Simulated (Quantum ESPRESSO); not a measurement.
# TbN: orders under uniaxial strain, part 2 of 2

How does uniaxial strain change the magnetic state of TbN?

Quantum ESPRESSO 7.5; PBE; plane waves with SSSP 1.3 efficiency PBE potentials, no spin-orbit coupling.

So far, absolute magnetization (μB): step 2 (factor along z 0.94, ferro +) 6.07; step 5 (cell volume +12.8 %, value 1.06 factor) 6.04.

## Step 6: An input with a fault

One input was spoiled on purpose, to see how the program answers.

pw.in

```
&CONTROL
  calculation = 'scf'
  prefix = 'pwscf'
  outdir = './tmp'
  pseudo_dir = './pseudo'
  disk_io = 'nowf'
  tprnfor = .true.
  tstress = .true.
/
&SYSTEM
  ibrav = 0
  nat = 2
  ntyp = 2
  ecutwfc = 60
  ecutrho = 720
  nbnd = 22
  occupations = 'smearing'
  smearing = 'fd'
  degauss = 0.5
  nspin = 2
  starting_magnetization(1) = 0.3158
  starting_magnetization(2) = 0
/
&ELECTRONS
  conv_thr = 4d-09
  electron_maxstep = 75
  mixing_beta = 0.3
/
ATOMIC_SPECIES
Tb    158.9254 Tb.paw.z_19.atompaw.wentzcovitch.v1.2.upf
N      14.0070 N.pbe-n-radius_5.UPF
CELL_PARAMETERS angstrom
   0.0000000000    2.4665000000    2.4665000000
   2.4665000000    0.0000000000    2.4665000000
   2.4665000000    2.4665000000    0.0000000000
ATOMIC_POSITIONS crystal
Tb      0.0000000000    0.0000000000    0.0000000000
N       0.5000000000    0.5000000000    0.5000000000
K_POINTS automatic
8 8 8 0 0 0
```

Command:

```bash
$ OMP_NUM_THREADS=1 mpirun -n 2 pw.x -nk 2 -in pw.in > pw.out
```

Output:

```text
[banner, memory and clock lines left out]
Program PWSCF v.7.5 starts

     file Tb.paw.z_19.atompaw.wentzcovitch.v1.2.upf: wavefunction(s)  6S 0P 5D 0D 4F 0F renormalized
     Message from routine setup:
     using ibrav=0 with symmetry is DISCOURAGED, use correct ibrav instead

     bravais-lattice index     =            0
     lattice parameter (alat)  =       6.5917  a.u.
     unit-cell volume          =     202.5210 (a.u.)^3
     number of atoms/cell      =            2
     number of atomic types    =            2
     number of electrons       =        24.00
     number of Kohn-Sham states=           22
     kinetic-energy cutoff     =      60.0000  Ry
     charge density cutoff     =     720.0000  Ry
     scf convergence threshold =      4.0E-09
     mixing beta               =       0.3000
     number of iterations used =            8  plain     mixing
     Exchange-correlation= PBE
                           (   1   4   3   4   0   0   0)

     [... lines left out ...]
     PseudoPot. # 1 for Tb read from file:
     Tb.paw.z_19.atompaw.wentzcovitch.v1.2.upf
     Pseudo is Projector augmented-wave + core cor, Zval = 19.0

     PseudoPot. # 2 for N  read from file:
     N.pbe-n-radius_5.UPF
     Pseudo is Ultrasoft + core correction, Zval =  5.0

     atomic species   valence    mass     pseudopotential
     Tb               19.00   158.92540     Tb( 1.00)
     N                 5.00    14.00700     N ( 1.00)

     Starting magnetic structure
     atomic species   magnetization
     Tb              0.316
     N               0.000

     48 Sym. Ops., with inversion, found

   Cartesian axes

     site n.     atom                  positions (alat units)
         1        Tb     tau(   1) = (   0.0000000   0.0000000   0.0000000  )
         2        N      tau(   2) = (   0.7071068   0.7071068   0.7071068  )

     number of k points=    29  Fermi-Dirac smearing, width (Ry)=  0.5000

     Dense  grid:    66027 G-vectors     FFT dimensions: (  60,  60,  60)

     Smooth grid:    12675 G-vectors     FFT dimensions: (  36,  36,  36)

     Generating pointlists ...
     new r_m :   0.2917 (alat units)  1.9227 (a.u.) for type    1
     new r_m :   0.2917 (alat units)  1.9227 (a.u.) for type    2

     Initial potential from superposition of free atoms

     starting charge      23.9956, renormalised to      24.0000
     Starting wfcs are   36 randomized atomic wfcs
     Checking if some PAW data can be deallocated...

     Self-consistent Calculation

     iteration #  1     ecut=    60.00 Ry     beta= 0.30
     Davidson diagonalization with overlap
     ethr =  1.00E-02,  avg # of iterations =  5.8

     total energy              =    -757.04026491 Ry
     estimated scf accuracy    <       0.52402103 Ry

     total magnetization       =     1.16 Bohr mag/cell
     absolute magnetization    =     1.16 Bohr mag/cell

     [... further iterations left out ...]

     iteration # 12     ecut=    60.00 Ry     beta= 0.30
     Davidson diagonalization with overlap
     ethr =  2.15E-11,  avg # of iterations =  3.5

     Magnetic moment per site  (integrated on atomic sphere of radius R)
     atom   1 (R=0.292)  charge= 15.6339  magn=  0.0000
     atom   2 (R=0.292)  charge=  4.7116  magn= -0.0000

     End of self-consistent calculation

     [... lines left out ...]
     the Fermi energy is    13.9446 ev

!    total energy              =    -757.30972960 Ry
     estimated scf accuracy    <          3.5E-10 Ry
     smearing contrib. (-TS)   =     -11.47383037 Ry
     internal energy E=F+TS    =    -745.83589923 Ry

     The total energy is F=E-TS. E is the sum of the following terms:
     one-electron contribution =     -97.22398392 Ry
     hartree contribution      =      68.20663157 Ry
     xc contribution           =     -30.21328535 Ry
     ewald contribution        =    -212.05771137 Ry
     one-center paw contrib.   =    -474.54755016 Ry

     total magnetization       =    -0.00 Bohr mag/cell
     absolute magnetization    =     0.00 Bohr mag/cell

     convergence has been achieved in  12 iterations

     Forces acting on atoms (cartesian axes, Ry/au):

     atom    1 type  1   force =    -0.00000000   -0.00000000    0.00000000
     atom    2 type  2   force =    -0.00000000   -0.00000000    0.00000000

     Total force =     0.000000     Total SCF correction =     0.000000

     Computing stress (Cartesian axis) and pressure

          total   stress  (Ry/bohr**3)                   (kbar)     P=     1103.21
   0.00749947   0.00000000   0.00000000         1103.21        0.00        0.00
   0.00000000   0.00749947   0.00000000            0.00     1103.21        0.00
   0.00000000  -0.00000000   0.00749947            0.00       -0.00     1103.21
```

The job ended after 48 s (2 MPI ranks of AMD EPYC 7R13 (Zen 3), shared host; peak memory 0.83 GiB).

The run converged, but its input is faulty, so its numbers are not to be trusted.

The fault in the input: a smearing width of 0.5 Ry, which is 6.8 eV.

Side by side:

| quantity | this run | same start on sound input | difference |
| --- | --- | --- | --- |
| largest moment (μB) | 0 | 5.9382 | -5.94 |
| magnetization (μB) | 0 | 6.048 | -6.05 |
| absolute magnetization (μB) | 0 | 6.05 | -6.05 |

One result that differs is the largest moment, 0 μB against 5.94 μB.

## Step 7: All points

The runs not shown differ from these in the moved quantity alone.

States, by row:

| c axis | ferro + | antiferro q=(0,1/2,1/2) +- | no spin polarisation |
| --- | --- | --- | --- |
| 0.94 | ferromagnetic | - | non-magnetic |
| 0.97 | ferromagnetic | antiferromagnetic | non-magnetic |
| 1 | ferromagnetic | antiferromagnetic | non-magnetic |
| 1.03 | ferromagnetic | antiferromagnetic | non-magnetic |
| 1.06 | ferromagnetic | antiferromagnetic | non-magnetic |

Largest site moment against c axis:

| c axis (factor) | ferro + (μB) | antiferro q=(0,1/2,1/2) +- (μB) |
| --- | --- | --- |
| 0.9400 | 5.93 | - |
| 0.9700 | 5.94 | 5.93 |
| 1.0000 | 5.94 | 5.93 |
| 1.0300 | 5.93 | 5.92 |
| 1.0600 | 5.92 | 5.90 |

Energy less that of the parallel start against c axis; values in meV a seeded atom:

| c axis (factor) | antiferro q=(0,1/2,1/2) +- | no spin polarisation |
| --- | --- | --- |
| 0.9400 | - | 5474 |
| 0.9700 | 2.58 | 5503 |
| 1.0000 | 1.63 | 5519 |
| 1.0300 | 0.736 | 5525 |
| 1.0600 | -0.139 | 5524 |

Energy over the lowest against c axis; values in meV an atom:

| c axis (factor) | ferro + | antiferro q=(0,1/2,1/2) +- | no spin polarisation |
| --- | --- | --- | --- |
| 0.9400 | 46.3 | - | 2783 |
| 0.9700 | 6.47 | 7.76 | 2758 |
| 1.0000 | 0 | 0.817 | 2759 |
| 1.0300 | 16.9 | 17.2 | 2779 |
| 1.0600 | 49.5 | 49.4 | 2812 |

## Step 8: Outcome

```
moment, parallel start       : 5.92 to 5.94 μB
states met from these starts : antiferromagnetic and ferromagnetic
```

The moment of the parallel start goes from 5.93 μB at 0.94 to 5.92 μB at 1.06. The net moment of the cell goes from 6.07 to 6.04 μB. The radius of the spheres follows the nearest distance, so part of the change of the site moments is the spheres'. The largest moment of the start antiferro q=(0,1/2,1/2) +- lies between 5.90 and 5.93 μB. Dashes mark runs that did not finish or were not started for lack of time. Open 4f shells have many stationary orbital fillings, so the state need not be the lowest, and spin-only moments miss the orbital part. Without a U the 4f states are treated as itinerant, which they seldom are. Energies are free energies at an electronic temperature of 1160 K, which lowers moments and differences where the moments are itinerant.

[Logs and program files are shortened in this print: banners, set-up blocks, solver, clock and traceback lines can be left out without a mark of their own.]

[Logs are printed without paths, hosts, clocks, repeated set-up lines and the standing remarks that a program may print on its own settings, such as how far it seeks lower states.]

[Hosts, paths, dates, database ids (printed as entryN), source tags and the programs' standing remarks are cut or masked in the printed files.]

[Where a cell is said to come from a database of computed structures, the database is the Materials Project.]
